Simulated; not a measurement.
# The complex V_C-V_C in C (Fd-3m) at charge +2, part 2 of 2

How does the lattice of C (Fd-3m) respond to V_C-V_C at charge +2, and which states lie at the filling edge? The model is a cell of 128 host atoms with 2 C taken out.

Plane-wave PAW DFT, PBEsol; relaxation and single points of a defect supercell at fixed charge in a uniform background.

So far: The starting structure; Relaxing the atoms, PBEsol.

## (3) Single point on the relaxed structure

Level of this step: plane-wave PAW DFT, PBEsol; single point of a charged defect supercell on the structure relaxed with PBEsol; PAW set soft_1.

The relaxed structure is kept and the sampling changed to a 2×2×2 shifted mesh. This run also reports how far each state near the gap is spread, and the spin density at the nuclei.

The sampling is now a 2×2×2 shifted mesh.

File qp2_M2.point/input.yaml:

```yaml
crystal:
  checkpoint: "../qp2_M2.relax.run"
  host: checkpoint
total_charge: 2
basis:
  ecutwfc: 420
  xc_grid: 2
hamiltonian:
  xc: pbesol
  pseudopotentials: { kind: paw, paw: { folder: soft_1 }, xc_functional: pbe }
kpoints:
  mp_grid: { grid: [2, 2, 2], shift: [0.5, 0.5, 0.5] }
magnetization:
  spin_polarized: true
  initial_magnetization: 2
  spin_locking: { lock_magnetization: hard }
scf:
  occupations: { method: fermi_dirac, width: 0.01 }
  max_iter: 80
output:
  forces: true
  eigenvalues: true
  charged_corrections:
    epsilon: 5.87
    static_epsilon: 5.87
    defect_position: [0.40625, 0.53125, 0.53125]
  eigenstates: { localisation: true }
  populations: true
  efg: {}
  band_densities: [{ bands: [v1, v1] }, { bands: [c1, c1] }]
  write_density: true
  write_potential: true
  volumetric_format: npy
checkpoint:
  read: "../qp2_M2.relax.run"
  write: "../qp2_M2.point.run"
  compress: false
  write_wavefunctions: false
  write_every: 100000
```

On the command line:

```bash
dft run input.yaml --threads 4 --pin off --max-ram 15073MiB --backend cpu --events-out ev --progress --plain --runs-dir out
```

Numbers of over 12 decimals in the logs are rounded to 6 here.

Log:

```text
[...]
crystal.checkpoint: the structure is that of <dir>, a `relax` run, at its step 7: its result, under pbesol at a charge of 2 e; 126 atoms read, 0 with a starting moment; crystal.structure_sha256 for this input is
[...]
Crystal: 126 atoms, lattice volume = 718.100 Å³
Basis set: ecut = 420 eV, 14163 PW (Γ), exchange–correlation on 144×144×144 points (8 copies of the dense FFT grid, shifted against one another)
Bands: 378, of which v1, the nominal top of the filled ones, is band 251 counted from 1 (250 counted from 0)
Symmetry: 1 space group operations
[...]
k-points: 4 of 8 (time reversal used)
[...]
Starting moments: Σ|m| = 2 μB on 126 of 126 sites; this step starts from the density that it was given
[...]
SCF iter  12: F=-31097.891927 eV  HF=-31097.891927 eV  |F-HF|=2.58e-10  |Δ(HF+E_count)|=  5.24e-10  Δρ=2.30e-7 (↑2.30e-7 ↓1.91e-7)  dr2=6.28e-10  dr2_m=1.72e-10  M=2.000 μB ∫|m|=2.051 μB  ethr=2.17e-12  ⟨swp⟩=6.9  Hψ=12886  notcnv=0
SCF 1 converged in 12 iterations: F = -31097.891927 eV  dr2 = 6.28e-10
[...]
SCF converged after 12 iterations
Stability checked in part: among states of this total moment the steps that led to this state did not find it unstable. No probe was made; neither looks for a lower state of another moment (fixed_total_moment; see scf.lower_state_search)
Magnetization: 2.0000 μB (252.0000 up, 250.0000 down)
Absolute magnetization: 2.0529 μB (∫|ρ↑−ρ↓|, with the PAW one-centre terms)
[...]
Per-site moments (μB) at R_I (Å): [(0.0046329, 0.633581), (0.0041126, 0.633581), (0.00381468, 0.633885), [... 123 left out ...]
Free energy (F): -31097.891927 eV
[...]
Internal energy: -31097.890458 eV  (E = F + TS)
E sigma→0 (E₀):  -31097.891193 eV
Entropy (-TS):   -0.001469 eV (-0.012 meV/atom)
Fermi energy:    13.281059 (↑ 13.844251, ↓ 12.709593) eV
[...]
--- Forces (eV/Å), atoms counted from 1 ---
  atom   1  C      0.08333187    -0.11609132    -0.12059256
  atom   2  C     -0.08493579     0.10656701     0.11194253
  [... 45 atoms left out ...]
  atom  48  C     -0.12197663     0.19443520     0.00274582
  [... 4 atoms left out ...]
  atom  53  C      0.02744494    -0.11720411    -0.13758638
  atom  54  C      0.02255415     0.19974867    -0.30365100
  [... 4 atoms left out ...]
  atom  59  C     -0.11927629     0.00766422     0.18618634
  atom  60  C      0.02171801    -0.29882926     0.21535125
  [... 16 atoms left out ...]
  atom  77  C     -0.02041142     0.29859633    -0.21512260
  atom  78  C      0.12175578    -0.02057694    -0.17418526
  [... 4 atoms left out ...]
  atom  83  C     -0.01403205    -0.19781864     0.29570106
  atom  84  C     -0.02356643     0.11903785     0.14037167
  [... 4 atoms left out ...]
  atom  89  C      0.11750092    -0.18951067    -0.00362608
  [... 37 atoms left out ...]
  max |Σ_I F_I| component: 1.41e-6 eV/Å
--- PAW observables at the nuclei: V_zz in 10²¹ V/m², potentials from the cell's mean, atoms counted from 1 ---
  [... 94 lines on atoms farther from the defect left out ...]
  atom  48  C  V_zz =    +0.713633   η = 0.4201   by run symmetry: allowed
            electrostatic potential = -418.620029 V   contact ρ = 860.121009 e/Å³   contact ρ_s (e/Å³): all electrons +0.005221, valence +0.009974
  [... 8 lines on atoms farther from the defect left out ...]
  atom  53  C  V_zz =    +2.592667   η = 0.0024   by run symmetry: allowed
[...]
atom  54  C  V_zz =    +3.158105   η = 0.0695   by run symmetry: allowed
[...]
atom  59  C  V_zz =    +0.712377   η = 0.4261   by run symmetry: allowed
[...]
atom  60  C  V_zz =    +3.161226   η = 0.0712   by run symmetry: allowed
[...]
atom  77  C  V_zz =    +3.161356   η = 0.0714   by run symmetry: allowed
[...]
atom  78  C  V_zz =    +0.707843   η = 0.4287   by run symmetry: allowed
[...]
atom  83  C  V_zz =    +3.162226   η = 0.0697   by run symmetry: allowed
[...]
atom  84  C  V_zz =    +2.594229   η = 0.0027   by run symmetry: allowed
[...]
atom  89  C  V_zz =    +0.713945   η = 0.4199   by run symmetry: allowed
[...]
--- Charged-cell corrections in eV (Makov–Payne, q = +2.000 e, ε = 5.870) ---
[...]
E_corr1          = +1.582420  (monopole, q²α_M/2εL)
[...]
--- Band table (eV; the first three rows and the last of 8) ---
[...]
[... further k-points left out ...]
--- Löwdin populations: 126 sites ---
  site symbol       q [e]    m [muB]
     0      C      3.9735     0.0071
     1      C      3.9739     0.0062
  [... 45 atoms left out ...]
    47      C      3.9649     0.0026
  [... 4 atoms left out ...]
    52      C      3.9684     0.3080
    53      C      3.9573     0.1411
  [... 4 atoms left out ...]
    58      C      3.9649     0.0028
    59      C      3.9574     0.1381
  [... 16 atoms left out ...]
    76      C      3.9573     0.1385
    77      C      3.9649     0.0028
  [... 4 atoms left out ...]
    82      C      3.9570     0.1412
    83      C      3.9685     0.3071
  [... 4 atoms left out ...]
    88      C      3.9649     0.0026
  [... 37 atoms left out ...]
  spilling = 0.003485 (of n_electrons = 502.000000)
--- Band densities, each state counted as filled ---
  window                                       electrons  max residual (eV)  cut levels
  bands: [v1, v1]                    1.000000 + 1.000000             1.3e-4           0
  bands: [c1, c1]                    1.000000 + 1.000000             3.7e-4           0
```

Elapsed: 5.6 min, on 4 threads of Arm Neoverse V2, shared host; peak memory 5.4 GiB.

Under PBEsol at a 2×2×2 shifted mesh the largest force component on this structure is 0.30 eV/Å, so it isn't at rest in these settings.

States next to the filling edge at the first k-point, on the run's own zero (eigenstates.tsv). The participation number counts the atoms that a state is spread over, of 126; bands count from 0.

| spin | band | energy (eV) | occupation | participation | largest share on | share |
| --- | --- | --- | --- | --- | --- | --- |
| down | 244 | 11.674 | 1.00 | 63.4 | C54 | 0.04 |
| down | 245 | 11.812 | 1.00 | 109.7 | C2 | 0.02 |
| down | 246 | 11.904 | 1.00 | 86.9 | C77 | 0.03 |
| down | 247 | 12.165 | 1.00 | 84.3 | C84 | 0.04 |
| down | 248 | 12.299 | 1.00 | 46.2 | C77 | 0.06 |
| down | 249 | 12.671 | 0.98 | 107.2 | C77 | 0.01 |
| down | 250 | 13.003 | 0.00 | 120.9 | C84 | 0.01 |
| down | 251 | 14.273 | 0.00 | 9.6 | C53 | 0.22 |
| down | 252 | 14.299 | 0.00 | 11.7 | C77 | 0.15 |
| down | 253 | 14.942 | 0.00 | 10.0 | C53 | 0.21 |
| down | 254 | 15.150 | 0.00 | 11.1 | C54 | 0.15 |
| up | 246 | 11.788 | 1.00 | 108.8 | C2 | 0.02 |
| up | 247 | 12.019 | 1.00 | 81.6 | C84 | 0.05 |
| up | 248 | 12.202 | 1.00 | 103.5 | C83 | 0.02 |
| up | 249 | 12.633 | 1.00 | 104.4 | C60 | 0.02 |
| up | 250 | 12.956 | 1.00 | 118.7 | C84 | 0.02 |
| up | 251 | 13.733 | 1.00 | 11.5 | C53 | 0.19 |
| up | 252 | 14.008 | 0.00 | 12.1 | C77 | 0.14 |
| up | 253 | 14.396 | 0.00 | 11.5 | C84 | 0.19 |
| up | 254 | 14.848 | 0.00 | 11.7 | C60 | 0.14 |
| up | 255 | 17.822 | 0.00 | 102.3 | C76 | 0.01 |
| up | 256 | 17.864 | 0.00 | 121.5 | C43 | 0.01 |

Under PBEsol at the first k-point of a 2×2×2 shifted mesh, the highest filled state is spin up, spread over 11 of 126 atoms, and the lowest empty one, 0.73 eV below it, is spin down, spread over 121 of 126 atoms.

Löwdin populations of the atoms near the centre, and their excess over far atoms of the same element, which can also hold differences between inequivalent host sites (the log counts sites from 0):

| atom | distance from the centre (Å) | electrons | excess |
| --- | --- | --- | --- |
| C60 | 2.03 | 3.957 | -0.015 |
| C77 | 2.03 | 3.957 | -0.015 |
| C83 | 2.03 | 3.957 | -0.016 |
| C54 | 2.03 | 3.957 | -0.015 |
| C53 | 2.04 | 3.968 | -0.004 |
| C84 | 2.05 | 3.969 | -0.004 |
| C59 | 2.57 | 3.965 | -0.008 |
| C48 | 2.58 | 3.965 | -0.008 |

The largest moments in the atoms' spheres: C53 0.13, C84 0.13, C83 0.06, C54 0.06, C77 0.06, C60 0.06 μB.

Isotropic hyperfine couplings from the contact spin densities (Fermi contact term with core polarisation, no dipolar part), the largest:

| atom | isotope | distance from the centre (Å) | contact spin density (e/Å³) | A (MHz) |
| --- | --- | --- | --- | --- |
| C53 | 13C | 2.04 | 0.510 | 42.5 |
| C84 | 13C | 2.05 | 0.510 | 42.4 |
| C54 | 13C | 2.03 | 0.266 | 22.1 |
| C83 | 13C | 2.03 | 0.265 | 22.1 |
| C77 | 13C | 2.03 | 0.262 | 21.8 |
| C60 | 13C | 2.03 | 0.261 | 21.8 |
| C21 | 13C | 4.42 | 0.0871 | 7.3 |
| C116 | 13C | 4.43 | 0.0868 | 7.2 |
| C51 | 13C | 4.05 | 0.0778 | 6.5 |
| C45 | 13C | 4.05 | 0.0776 | 6.5 |

Spin density in the ac plane at fractional y = 0.531, through the centre, with atoms of C within 0.45 Å of it.

Ten even steps from '0' (0.00 e/Å³) to '9' (0.26 e/Å³), each cell a mean:
```
0000000000000000000000000000
0000000000000000000000000000
0000000000000000000000000000
0000000000000000000000000000
0000011000000001000000000000
0000001100000000000000000000
0000013520000000000000000000
0000001321000000000000000000
0000000010000110110000000000
0000011100000146321000000000
0000014310000138820000100000
1000016951000013520000000000
0000012552000000110000000000
0000011011000011000000000000
0000000000000023200000000000
0000000000000014410000000000
0000000000000000100000000000
0000000110000000010000000000
0000000000000000000000000000
0000000000000000000000000000
0000000000000000000000000000
0000000000000000000000000000
0000000000000000000000000000
0000000000000000000000000000
```
Columns run along a (10.1 Å), rows up along c (10.1 Å). Atoms in or near the plane, at fractional coordinates: C at (0.00, 0.00), C at (0.06, 0.06), C at (0.00, 0.25), C at (0.06, 0.31), C at (0.00, 0.50), C at (0.06, 0.56), C at (0.00, 0.75), C at (0.06, 0.81), C at (0.25, 0.00), C at (0.31, 0.06), C at (0.25, 0.25), C at (0.31, 0.31), C at (0.24, 0.50), C at (0.24, 0.76) and more.

Electrostatic potential energy in the ac plane at fractional y = 0.531, through the centre, with atoms of C within 0.45 Å of it. With pseudopotentials it is smooth inside the atoms' cores, unlike the true potential.

Values in eV, 13 rows by 16 columns, each cell a mean:
```
-22   7  11  -8 -22   7  11  -8 -22   6  11  -8 -22   6  11  -7
 -9  -9  10  10  -9  -8  11  11 -10 -10  11  11 -10 -10  11  11
-13 -30  -8 -19 -15 -30  -5 -11 -12 -30  -5 -12 -13 -30  -5 -12
-27   4   8 -15 -22   6   8 -19 -27   4   8 -18 -27   4   8 -18
 -7  -1  14  15  12  15  16  12  -6  -5  12  10  -7  -1  13  11
-13 -34  -3   4  14  17  17  16  -1 -32  -6  -2 -13 -34  -3  -2
-25   0   1 -28 -16  14  17  17  16   9   5 -26 -25   0   3 -26
 -9   5  13   4 -10   6  16  15  11  13  15   7  -8   5  13   7
-15 -30   3   6 -15 -31   3   6 -12 -28   3   5 -16 -30   3   6
-20  -9  -2 -26 -20  -9  -1 -26 -22 -16  -6 -27 -20  -9  -1 -27
-14   7  13   1 -14   7  13   2 -13   7  12   1 -13   7  13   1
-15 -21   8  10 -14 -21   8  10 -14 -21   8  10 -14 -21   8  10
-15 -20  -5 -22 -15 -20  -5 -22 -15 -21  -5 -22 -15 -21  -6 -23
```
Columns run along a (10.1 Å; values clipped at the 3rd and 97th percentile), rows up along c (10.1 Å). Atoms in or near the plane, at fractional coordinates: C at (0.00, 0.00), C at (0.06, 0.06), C at (0.00, 0.25), C at (0.06, 0.31), C at (0.00, 0.50), C at (0.06, 0.56), C at (0.00, 0.75), C at (0.06, 0.81), C at (0.25, 0.00), C at (0.31, 0.06), C at (0.25, 0.25), C at (0.31, 0.31), C at (0.24, 0.50), C at (0.24, 0.76) and more.

Valence density in the ac plane at fractional y = 0.531, through the centre, with atoms of C within 0.45 Å of it. It is the smooth field of the valence electrons, not physical close to the nuclei.

Ten even steps from '_' (0.0 e/Å³) to '@' (1.8 e/Å³), each cell a mean:
```
@@##--::::++%%@@##==::::++%%@@##==::::++%%@@##--::::++%%
%%##--..__..==%%##--..__..==%%##--..__..==%%##--..__..==
**%%++::....::**%%++::__..::**%%**::....::**%%**::....::
**%%%%**==----**@@%%**--::--**@@%%**--::--**@@%%**--::--
##@@@@@@%%####%%@@@@@@##****##%%@@@@##****##@@@@@@##****
@@%%****##@@@@@@%%****##%%@@@@##****##%%@@@@%%****##%%@@
@@##==::::==####**--::--++%%@@##==::::++%%@@##==::--++%%
%%##--..__..::----..____..==%%%%==..__..==%%##--..__..==
**%%**::______....________::**@@##--....::**@@**::....::
**@@%%**--....____________..--%%@@##==::--++@@%%**--::--
##%%@@@@%%**==::____________..==##@@%%##**##%%@@@@##****
@@##****%%@@%%++::____________..--++##@@@@@@##****##%%@@
@@##--::--**%%%%++..______________..::++%%@@##--::--++%%
%%##--....::++@@##--________....______..==%%##--..__..==
**%%**::....--##@@**::____..::--::..__..::**@@++::....::
**@@%%**--::--**@@@@**--::--++####++--::--**@@%%**--::--
##@@@@@@##****##%%@@@@##****%%@@@@@@%%****##@@@@@@##****
@@%%****##@@@@@@##****##%%@@@@@@####%%@@@@@@%%****##%%@@
@@##==::::++%%@@##--::::++%%@@##==----++%%@@##--::::++%%
%%##--..__..==%%##--..__..==####--....::==####--..__..==
**%%**::....::**%%**::....::**%%++::....::**%%++::....::
**@@%%**--::--**@@%%**--::--**%%%%**--::--**@@%%**--::--
##@@@@@@##****##@@@@@@##****##@@@@@@##****##@@@@@@##****
@@%%****##@@@@@@%%****##@@@@@@%%****##@@@@@@%%****##@@@@
```
Columns run along a (10.1 Å), rows up along c (10.1 Å). Atoms in or near the plane, at fractional coordinates: C at (0.00, 0.00), C at (0.06, 0.06), C at (0.00, 0.25), C at (0.06, 0.31), C at (0.00, 0.50), C at (0.06, 0.56), C at (0.00, 0.75), C at (0.06, 0.81), C at (0.25, 0.00), C at (0.31, 0.06), C at (0.25, 0.25), C at (0.31, 0.31), C at (0.24, 0.50), C at (0.24, 0.76) and more.

From the caveats of place-levels on the PBEsol run of this state at a 2×2×2 shifted mesh, each cut to its opening words:

- charge +2 (2 μB): it parts from the run at its places by a charge that spreads by about 2 Å along one vector (1.4 Å or more is wide), by its potential at epsilon 5.87, taken for [...]
- charge +2 (2 μB): its moments are held at its close (magnetization.spin_locking), by a field of 0.567 eV a Bohr magneton, and its energy and levels are of the state that this [...]

## (4) What came out

| Item | Value |
| --- | --- |
| charge | +2 |
| total moment | 2.00 μB, locked in the input |
| energy over the lowest state of this charge, uncorrected | 1.08 eV |
| energy gained in the first finished relaxation of this state as set up | 8.56 eV, from the randomly displaced start |
| largest displacement from the ideal sites | 0.12 Å |
| atoms nearest to the centre | C 2.03, C 2.03, C 2.03, C 2.03, C 2.04, C 2.05 Å |
| highest filled state at the first k-point | spin up, spread over 11 of 126 atoms |
| lowest empty state at the first k-point | 0.73 eV below it, spin down, spread over 121 of 126 atoms |

At charge +2 the cell relaxes by 8.56 eV from its start (a figure that depends in part on that start) in its first finished relaxation; after the last one (PBEsol) atoms stand up to 0.12 Å from the ideal sites; at the first k-point the highest filled state is spread over 11 of 126 atoms and the lowest empty one lies 0.73 eV below it. place-levels (PBEsol) holds charge +2 at 0 μB (lowest) and 2 μB (0.96 eV over the lowest), and puts (+2/+1) at 0.00 eV (with band filling) above the valence top, with a gap of 4.02 eV. Another run of this charge, with another spin or start, lies 1.08 eV lower under PBEsol at a 2×2×2 shifted mesh, so this is not the ground state. The energy fell by 8.557 eV from the randomly displaced start; against the sites as typed, C53 ends farthest off, by 0.12 Å, once the mean shift is taken out. Under PBEsol the spin or a carrier reads as spread out; as far as it is, those hyperfine couplings shrink as the cell grows and aren't those of a centre alone. Limits: PBEsol makes the gap too small and tends to spread out bound carriers; force components of up to 0.30 eV/Å remain in a run at the final settings.

[Logs are printed without paths, hosts, clocks, repeated set-up lines and the standing remarks that a program may print on its own settings, such as how far it seeks lower states.]

[Hosts, paths, dates, database ids (printed as entryN), source tags and the programs' standing remarks are cut or masked in the printed files.]

[A defect's name tells the site on which it was built; relaxed atoms can leave that site.]

[For some hosts the program warned that the k-mesh of the response run may be too coarse for force constants and the static dielectric constant; such warnings are not shown here.]
